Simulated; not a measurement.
# Monolayer HfNCl: surface electronic structure, part 2 of 2

Wanted: the bands by layer, the work function or ionisation potential, and valence spectra of monolayer HfNCl. Spin–orbit coupling is left out of the bands unless a step names it.

DFT, PBEsol, plane-wave PAW, scalar-relativistic; PAW set soft_1.

So far, gap on the k-mesh (eV): step 2 (relaxing the atoms) 2.34.

### Step 3. Layer-resolved bands, DOS and potential (continued)

A(k,E), top over k along the path and E. Zero: valence-band maximum.

Values in eV⁻¹, 12 rows by 16 columns, each cell a mean:
```
0.83 0.75 0.57 0.50 0.63 0.68 0.60 0.63 0.70 0.58 0.64 0.70 0.68 0.75 0.81 0.83
0.10 0.22 0.49 0.51 0.43 0.57 0.77 0.69 0.44 0.41 0.34 0.38 0.44 0.38 0.19 0.10
0.14 0.13 0.14 0.24 0.40 0.53 0.55 0.55 0.48 0.37 0.29 0.18 0.14 0.10 0.13 0.14
0.10 0.09 0.03 0.02 0.03 0.04 0.04 0.04 0.03 0.02 0.02 0.02 0.02 0.05 0.10 0.10
0.02 0.01 0.01 0.01 0.02 0.02 0.02 0.02 0.02 0.01 0.01 0.01 0.01 0.01 0.01 0.02
0.03 0.03 0.02 0.04 0.09 0.15 0.16 0.16 0.12 0.05 0.03 0.02 0.02 0.02 0.03 0.03
0.14 0.20 0.24 0.23 0.21 0.26 0.45 0.34 0.24 0.26 0.27 0.24 0.22 0.20 0.19 0.14
0.50 0.59 0.71 0.90 1.17 1.43 1.25 1.37 1.31 1.00 0.86 0.69 0.53 0.52 0.44 0.47
0.89 0.81 0.74 0.80 0.83 0.49 0.35 0.43 0.66 0.86 0.72 0.86 1.02 1.06 1.12 0.94
0.99 1.03 1.03 0.84 0.56 0.63 0.80 0.71 0.57 0.67 0.93 0.95 0.93 0.91 0.90 0.98
0.41 0.32 0.27 0.22 0.18 0.09 0.04 0.06 0.15 0.19 0.20 0.21 0.18 0.22 0.28 0.39
0.02 0.02 0.02 0.02 0.01 0.01 0.01 0.01 0.01 0.02 0.02 0.05 0.10 0.06 0.03 0.02
```
Columns: k along the path (Å⁻¹) from 0 to 2.78; rows upwards: E (eV) from -6.52 to 6.26.

A(k,E), middle over k along the path and E. Zero: valence-band maximum.

Ten even steps from '_' (0.02 eV⁻¹) to '@' (2.81 eV⁻¹), each cell a mean:
```
====--------====--..__________..::------::--------------====
====++==--..____::==--......::==--..::--======--====++++====
______::==++++==::::==******++--::::----------------::______
______--------------::::::::::::------==++========----______
----::....------++++**********++++++==::::------::__..------
______--::__________..........__________________::--::______
------..____________________________________________::------
____________________________________________________________
____________________________________________________________
____________________________________________________________
::::..__________..::::::::::::::..____________________..::::
::::--==------::::..__________....::------==**######**==::::
------====--....____....::..........::--++++==--::::::------
--==++++++++##**++==--::..::--======++==--::::..::--==++==--
**++--::::::::::::::..........::::::::--------::--------++++
....____....::----::..______..::----::::::--++**++--::......
::--==============++##%%%%%%##++--==++++==--------------::::
==--::------==++**####@@@@@@%%####++==--------::::--==++====
------==++++++==----::......::------::..________________::--
____________________________________..::::::..__....::::..__
____________________________________________..::....________
____________________________________________________________
```
Columns: k along the path (Å⁻¹) from 0 to 2.78; rows upwards: E (eV) from -6.52 to 6.26.

Peaks of A(k,E) at the labelled points: for each region the eleven nearest the zero at most, each over 6 % of that point's highest, and the highest may be left out; weight and spread sum the levels within three half widths or 0.3 eV, so near peaks share levels. Peaks of the spectral function, the first 40 of 97 rows:

```tsv
point	weight on	E (eV)	A (1/eV)	weight near the peak	rms spread of levels (eV)
K	total	-4.52	6.507	2	0
K	total	-3.64	7.593	3	0.075
K	total	-3.06	6.513	2	0.02
K	total	-2.2	6.577	2	0
K	total	-1.28	6.466	2	0
K	total	-0.1	3.25	1	0
K	total	2.34	3.231	1	0
K	total	3.6	3.248	1	0
K	total	5.44	6.575	2	0
K	total	5.94	3.783	1	0
K	total	6.26	3.697	1	0
K	top	-4.52	2.06	0.634	0
K	top	-3.62	3.028	0.965	0.039
K	top	-3.06	2.801	0.876	0.02
K	top	-2.2	1.321	0.394	0
K	top	-1.28	1.128	0.347	0
K	top	2.34	0.358	0.109	0
K	top	3.6	0.498	0.152	0
K	top	5.44	1.835	0.56	0
K	top	5.94	0.973	0.254	0
K	top	6.26	1.032	0.285	0
K	middle	-4.52	2.35	0.72	0
K	middle	-3.78	3.019	1.06	0.061
K	middle	-3.06	0.882	0.239	0.02
K	middle	-2.2	3.906	1.203	0
K	middle	-1.28	4.144	1.286	0
K	middle	-0.1	2.919	0.908	0
K	middle	2.34	2.47	0.767	0
K	middle	3.6	2.194	0.678	0
K	middle	5.44	2.859	0.866	0
K	middle	5.94	1.799	0.481	0
K	middle	6.26	1.595	0.421	0
Γ	total	-4	8.806	3	0.036
Γ	total	-3.38	7.97	3	0.058
Γ	total	-2.24	3.42	1	0
Γ	total	-1.28	11.66	4	0.031
Γ	total	0	3.295	1	0
Γ	total	3.46	6.62	2	0
Γ	total	3.88	3.686	1	0
Γ	total	4.66	6.901	3	0.135
```

The DOS has structure finer than the step of the table below, so its rows give means over 1 eV, whole bins alone (the curve runs from -16.9 to 5.70 eV). Peaks (eV: height): total -10.7: 111; Hf 4f -10.7: 110; Cl 3p -3.8: 4.86, -3.2: 4.37, -2.0: 3.65, -1.4: 3.65; N 2p -3.8: 2.93, -3.2: 2.11, -1.4: 2.80, -0.5: 3.33; Hf 5d 3.7: 3.55, 4.2: 2.87, 4.7: 3.46, 5.4: 3.75.

* holds the states left over by the projection beside any projected weight of its own. DOS against E, zero at the valence-band maximum; means over each step; 7 of 9 lines; values in states/eV/cell:

```tsv
E (eV)	total	Hf 4f	Cl 3p	N 2p	Hf 5d	N 2s	Hf 6s
-16	0	0	0	0	0	0	0
-15	1.41	0.00145	0.00708	0.00579	0.0370	0.0539	0.192
-14	2.61	0.00494	0.00895	0.00670	0.173	0.0204	0.0688
-13	2.76	0.143	0.00482	0.0171	0.441	1.68	0.226
-12	1.22	0.0948	0.00217	0.00139	0.262	0.811	0.0108
-11	26.5	26.2	0.0116	0.0905	0.0483	0.0880	0.0175
-10	1.49	1.40	0.00206	0.00542	0.0258	0.0464	0.00441
-9	0	0	0	0	0	0	0
-8	0	0	0	0	0	0	0
-7	0	0	0	0	0	0	0
-6	0.0494	1.8e-4	0.0119	0.0175	0.0136	3.0e-5	0.00558
-5	1.73	0.00745	0.461	0.633	0.421	0.00599	0.156
-4	6.14	0.0132	2.75	1.72	1.29	0.0527	0.156
-3	5.40	0.0141	2.84	1.24	1.08	0.0389	0.0869
-2	5.50	0.0278	3.13	1.59	0.608	0.0208	0.0363
-1	3.62	0.0229	1.21	1.81	0.494	0.00528	0.0285
0	1.57	0.00968	0.271	1.08	0.154	0.00236	0.0154
1	0	0	0	0	0	0	0
2	0.109	1.2e-4	0.00652	0.0133	0.0865	3.5e-5	8.7e-4
3	0.862	0.00106	0.0187	0.108	0.680	0.00350	0.0243
4	3.36	0.00284	0.142	0.286	2.64	0.0288	0.109
5	4.20	0.00254	0.291	0.273	3.09	0.0616	0.126
```

This run's widths, added to any smearing of the DOS itself: Gaussian 0.2 eV, Lorentzian 0.05 eV plus 0.08 an eV of depth. The intensity by binding energy, zero at the valence-band maximum; values in % of the maximum within 13 eV:

```tsv
binding energy (eV)	21.2 eV	100 eV	1486.7 eV	5414.7 eV	8047.8 eV
-1.0	1.23	0.490	0.192	0.257	0.310
-0.5	2.00	0.686	0.221	0.314	0.387
0.0	16.8	3.78	0.451	0.948	1.35
0.5	51.2	10.4	1.02	2.62	3.82
1.0	39.7	8.65	0.997	2.60	3.76
1.5	90.7	24.6	2.06	4.94	7.05
2.0	85.2	24.8	2.04	4.69	6.62
2.5	65.0	19.5	1.73	4.04	5.74
3.0	86.0	23.1	2.35	6.53	9.65
3.5	90.0	22.7	2.50	7.20	10.7
4.0	86.7	22.3	2.49	7.09	10.6
4.5	38.8	9.55	1.52	3.98	5.94
5.0	23.9	5.92	1.29	2.98	4.40
5.5	11.3	3.27	1.11	1.95	2.66
6.0	3.91	1.96	1.11	1.42	1.67
6.5	2.11	1.83	1.32	1.51	1.67
7.0	1.40	2.04	1.66	1.81	1.95
7.5	1.01	2.50	2.19	2.33	2.45
8.0	0.773	3.31	3.03	3.18	3.30
8.5	0.613	4.76	4.50	4.65	4.79
9.0	0.499	7.62	7.36	7.53	7.67
9.5	0.416	14.3	14.0	14.2	14.3
10.0	-	34.1	33.9	34.0	34.2
10.5	-	88.0	87.9	88.0	88.0
11.0	-	74.7	74.5	74.7	74.8
11.5	-	28.4	27.5	28.2	28.9
12.0	-	14.8	12.8	14.5	16.0
12.5	-	11.7	8.16	11.2	13.8
13.0	-	9.48	5.59	8.96	12.1
13.5	-	8.24	4.05	7.80	11.4
14.0	-	10.2	3.68	9.72	15.6
14.5	-	11.6	3.50	11.0	18.5
15.0	-	7.49	2.43	7.16	11.9
15.5	-	4.06	1.57	3.89	6.21
16.0	-	2.44	1.12	2.34	3.56
16.5	-	1.67	0.860	1.60	2.34
```

Maxima picked by a test of local sharpness, so broad peaks and shoulders can be missing; peaks within 0.45 eV of a curve's cut are left out. Valence peaks, by row:

```tsv
photon energy (eV)	binding energy (eV)	height (% of the maximum within 13 eV)	main shell	its share (%)
21.2	3.771	100	Cl 3p	53.58
21.2	3.171	95.62	Cl 3p	55.84
21.2	1.971	85.5	Cl 3p	64.16
21.2	1.471	90.92	Cl 3p	56.33
21.2	0.4705	52.67	N 2p	58.68
100	14.37	11.9	Cl 3s	80.28
100	10.67	100	Hf 4f	98.88
100	3.771	25.7	Cl 3p	78.75
100	3.171	24.91	Cl 3p	80.98
100	2.021	24.83	Cl 3p	84.13
100	1.521	24.6	Cl 3p	78.96
100	0.4705	10.7	Cl 3p	46.96
1487	10.67	100	Hf 4f	99.78
5415	14.37	11.33	Cl 3s	76.34
5415	10.67	100	Hf 4f	99.1
5415	3.771	7.854	Hf 5d	62.65
8048	14.37	18.93	Cl 3s	81.95
8048	10.67	100	Hf 4f	98.5
8048	3.771	11.74	Hf 5d	64.88
8048	3.221	11.12	Hf 5d	67.12
```

From the valence-band maximum. The planar mean, electrostatic potential by z:

z (Å), planar mean, electrostatic potential (eV) and a bar from the least value:
```
      0.0        6.7 ##############################
      0.5        6.7 ##############################
      1.0        6.7 ##############################
      1.5        6.7 ##############################
      2.0        6.7 ##############################
      2.5        6.7 ##############################
      3.0        6.7 ##############################
      3.5        6.7 ##############################
      4.0        6.7 ##############################
      4.5        6.7 ##############################
      5.0        6.7 ##############################
      5.5        6.6 ##############################
      6.0        6.5 ##############################
      6.5        5.5 ############################
      7.0        0.1 ####################
      7.5       -4.3 #############
      8.0       -3.2 ###############
      8.5       -2.6 ################
      9.0       -7.7 ########
      9.5      -12.3 
     10.0       -8.3 #######
     10.5        0.8 #####################
     11.0       -3.6 ##############
     11.5      -12.5 
     12.0       -9.6 ####
     12.5       -4.9 ############
     13.0       -1.9 #################
     13.5       -4.4 #############
     14.0       -2.4 ################
     14.5        4.0 ##########################
     15.0        6.2 #############################
     15.5        6.6 ##############################
     16.0        6.7 ##############################
     16.5        6.7 ##############################
     17.0        6.7 ##############################
     17.5        6.7 ##############################
     18.0        6.7 ##############################
     18.5        6.7 ##############################
     19.0        6.7 ##############################
     19.5        6.7 ##############################
     20.0        6.7 ##############################
     20.5        6.7 ##############################
     21.0        6.7 ##############################
```

The intensity has structure finer than the step of the table below, so its rows give means over 1 eV, whole bins alone (the curve runs from -16.9 to 1.40 eV). Peaks (eV: height): Cl K-beta -2.1: 100.0; Cl K-beta, E along x -2.6: 106; Cl K-beta, E along y -2.6: 106; Cl K-beta, E along z -3.6: 98.6, -1.9: 101; Cl L2,3 -14.4: 99.9.

Shapes are the site's partial DOS without matrix elements, which overweights lines from ligand s bands. The intensity by emission energy less the core level's binding energy, zero at the valence-band maximum; means over each step; 7 of 10 lines; values in % of the unpolarised maximum:

```tsv
emission energy less the core level's binding energy (eV)	Cl K-beta	Cl K-beta, E along x	Cl K-beta, E along y	Cl K-beta, E along z	Cl L2,3	Hf L-beta5	N K
-16	0.420	0.390	0.390	0.479	19.2	16.5	0.218
-15	0.585	0.514	0.514	0.727	67.0	21.4	0.407
-14	0.692	0.610	0.610	0.856	77.3	26.4	0.569
-13	0.753	0.709	0.709	0.840	26.1	29.9	0.762
-12	0.877	0.859	0.859	0.913	9.37	30.6	0.927
-11	1.14	1.12	1.12	1.17	4.59	29.2	2.39
-10	1.38	1.36	1.36	1.43	2.73	28.2	1.72
-9	1.76	1.74	1.74	1.80	1.70	29.5	0.909
-8	2.59	2.57	2.57	2.64	1.21	34.4	1.09
-7	4.42	4.40	4.40	4.48	0.945	44.0	1.92
-6	10.1	10.2	10.2	9.98	0.937	59.4	6.76
-5	30.1	28.6	28.6	33.1	2.22	78.8	29.5
-4	77.8	74.4	74.4	84.5	3.54	95.0	69.9
-3	97.8	102	102	88.6	2.61	99.0	64.0
-2	96.5	97.8	97.8	94.1	1.00	90.4	74.9
-1	53.2	53.4	53.4	52.9	0.464	74.3	87.8
0	18.0	17.9	17.9	18.3	0.518	55.9	51.2
```

Shapes are the site's partial DOS without matrix elements, which overweights lines from ligand s bands. Emission peaks, by row:

```tsv
line	energy (eV)	height (%)
Cl K-beta	-3.121	98.57
Cl K-beta	-2.121	100
Cl K-beta, E along x	-2.571	105.7
Cl K-beta, E along y	-2.571	105.7
Cl K-beta, E along z	-3.571	98.72
Cl K-beta, E along z	-1.871	100.6
Cl L2,3	-14.42	100
Hf L-beta5	-3.221	100
N K	-3.671	83.92
N K	-1.471	95.9
N K	-0.4705	100
N K, E along x	-3.521	86.48
N K, E along x	-1.421	111
N K, E along x	-0.5205	75.51
N K, E along y	-3.521	86.48
N K, E along y	-1.421	111
N K, E along y	-0.5205	75.51
N K, E along z	-3.771	82.42
N K, E along z	-1.771	81.86
N K, E along z	-0.4705	149.2
```

Recipe: projected DOS times atomic cross section and asymmetry factor (unpolarised light, 54.7° from the beam), occupied states only, Fermi edge at 77 K, a Lorentzian width of 0.05 eV growing by 0.08 eV per eV of binding energy, and a resolution of 0.2 eV. Each atom is damped by exp[−depth/(λ cos θ)], θ = 75° from the normal, λ from the universal curve. Curves are cut 10 eV under the photon energy, above any shell that the free atom's threshold puts out of reach, or at the lower edge of the window: 9.7 eV at 21.2 eV, 16.9 eV at 100 eV, 16.9 eV at 1486.7 eV, 16.9 eV at 5414.7 eV and 16.9 eV at 8047.8 eV. A star in tables and legends marks shells that hold the states left over by the projection (0.3 % of the filled ones), a stand-in for orbitals that the files don't project on. Matrix elements of the solid and inelastic losses aren't modelled, nor non-dipole terms, which matter above 3 keV.

Share of each shell in the spectrum's area (%), by photon energy:

```tsv
shell	21.2 eV	100 eV	1486.7 eV	5414.7 eV	8047.8 eV
Cl 3s	0.0	8.0	2.4	9.7	15.0
Cl 3p	52.3	26.0	2.1	2.7	2.9
Hf 6s	0.0	0.0	0.1	0.9	2.0
Hf 5d	20.7	1.2	2.3	9.1	12.2
Hf 4f	0.0	56.4	92.3	75.7	65.2
N 2s	0.0	2.7	0.7	1.7	2.2
N 2p	26.9	5.7	0.1	0.1	0.1
```

Regions along c: top from 12.2 to 17.7 Å, middle from 9.1 to 12.1 Å. The top region's edge passes close to a layer, so the weights are only a guide.

States with weight above 0.08 nearest the zero at K of the zone, within the window kept, -5.5 to 6.3 eV (levels that the program groups as degenerate share a row):

```tsv
E (eV)	weight, total	weight, top	weight, middle
-4.53	2.00	0.63	0.72
-3.79	1.00	0.06	0.87
-3.63	2.00	0.90	0.19
-3.08	1.00	0.45	0.11
-3.04	1.00	0.43	0.13
-2.19	2.00	0.39	1.20
-1.29	2.00	0.35	1.29
-0.09	1.00	0.04	0.91
2.33	1.00	0.11	0.77
3.60	1.00	0.15	0.68
```

States with weight above 0.08 nearest the zero at Γ of the zone, within the window kept, -5.5 to 6.3 eV (levels that the program groups as degenerate share a row):

```tsv
E (eV)	weight, total	weight, top	weight, middle
-4.05	1.00	0.26	0.48
-3.98	2.00	0.24	1.49
-3.49	1.00	0.41	0.18
-3.36	2.00	0.29	1.40
-2.23	1.00	0.32	0.36
-1.31	2.00	0.80	0.40
-1.24	2.00	0.85	0.30
0.00	1.00	0.18	0.62
3.46	2.00	0.45	1.08
3.88	1.00	0.19	0.62
```

States with weight above 0.08 nearest the zero at M of the zone, within the window kept, -5.5 to 6.3 eV (levels that the program groups as degenerate share a row):

```tsv
E (eV)	weight, total	weight, top	weight, middle
-3.63	1.00	0.33	0.34
-3.03	1.00	0.15	0.70
-2.66	1.00	0.40	0.20
-2.64	1.00	0.17	0.65
-2.37	1.00	0.48	0.03
-2.18	1.00	0.38	0.23
-1.29	1.00	0.18	0.63
-0.61	1.00	0.04	0.92
-0.51	1.00	0.15	0.70
3.53	1.00	0.12	0.75
```

The largest force component on a free atom is 0.067 eV/Å. The relaxation held a dispersion term that this run leaves out, so the two needn't agree; the term doesn't enter the levels.

### Step 4. What came out

```
ionisation potential                                                          : 6.68 eV
electron affinity (Kohn–Sham)                                                 : 4.34 eV
Hf 5d centre of the filled part above −10 eV, from the plotted curve, layer 3 : -3.04 eV
```

In words: The valence top of monolayer HfNCl lies 6.68 eV below the vacuum and the lowest empty level 4.34 eV. The gap on the path is indirect, from a point between K and Γ to K. At 21.2 eV the valence spectrum has its highest listed peaks within 9.25 eV at 0.5 eV (N 2p), 1.5 eV (Cl 3p), 2.0 eV (Cl 3p), 3.2 eV (Cl 3p) and 3.8 eV (Cl 3p). At 1486.7 eV the valence spectrum has its highest listed peak within 13 eV at 10.7 eV (Hf 4f). The shell named is the one with most of the intensity, cross sections included, not always the one with most states there. In the main run, from 1486.7 eV towards hard X-rays the Cl 3s share grows by 13 points, as its cross section falls more slowly with photon energy than those of the shells it gains on. The structure comes from a computed Materials Project entry, not from a measurement. The in-plane lattice is the parent's, not this functional's own, and band edges are sensitive to such strain. Semilocal functionals put filled localised shells such as Hf 4f too near the top of the filled states. Spin–orbit coupling is left out, which matters for the heavy atoms here. The affinity uses the Kohn–Sham gap, which is too small, so the true affinity is lower and the true ionisation potential usually higher.

Measured cost of the runs behind these results (HfNCl, 6 atoms, cutoff 420 eV), all on 4 threads of Arm Neoverse V1, shared host:

| run | level | k-mesh | wall time |
| --- | --- | --- | --- |
| relaxation of atoms | PBEsol+D3(BJ) | 6×6×1 | 6.1 s |
| SCF, states at listed k-points and DOS | PBEsol | 12×12×1 | 11 s |

[Logs are printed without paths, hosts, clocks, repeated set-up lines and the standing remarks that a program may print on its own settings, such as how far it seeks lower states.]

[Hosts, paths, dates, database ids (printed as entryN), source tags and the programs' standing remarks are cut or masked in the printed files.]

[Maps of the electrostatic potential energy from the program leave out the sawtooth potential of an applied field or a dipole correction, so their vacuum need not be flat; work functions include it.]
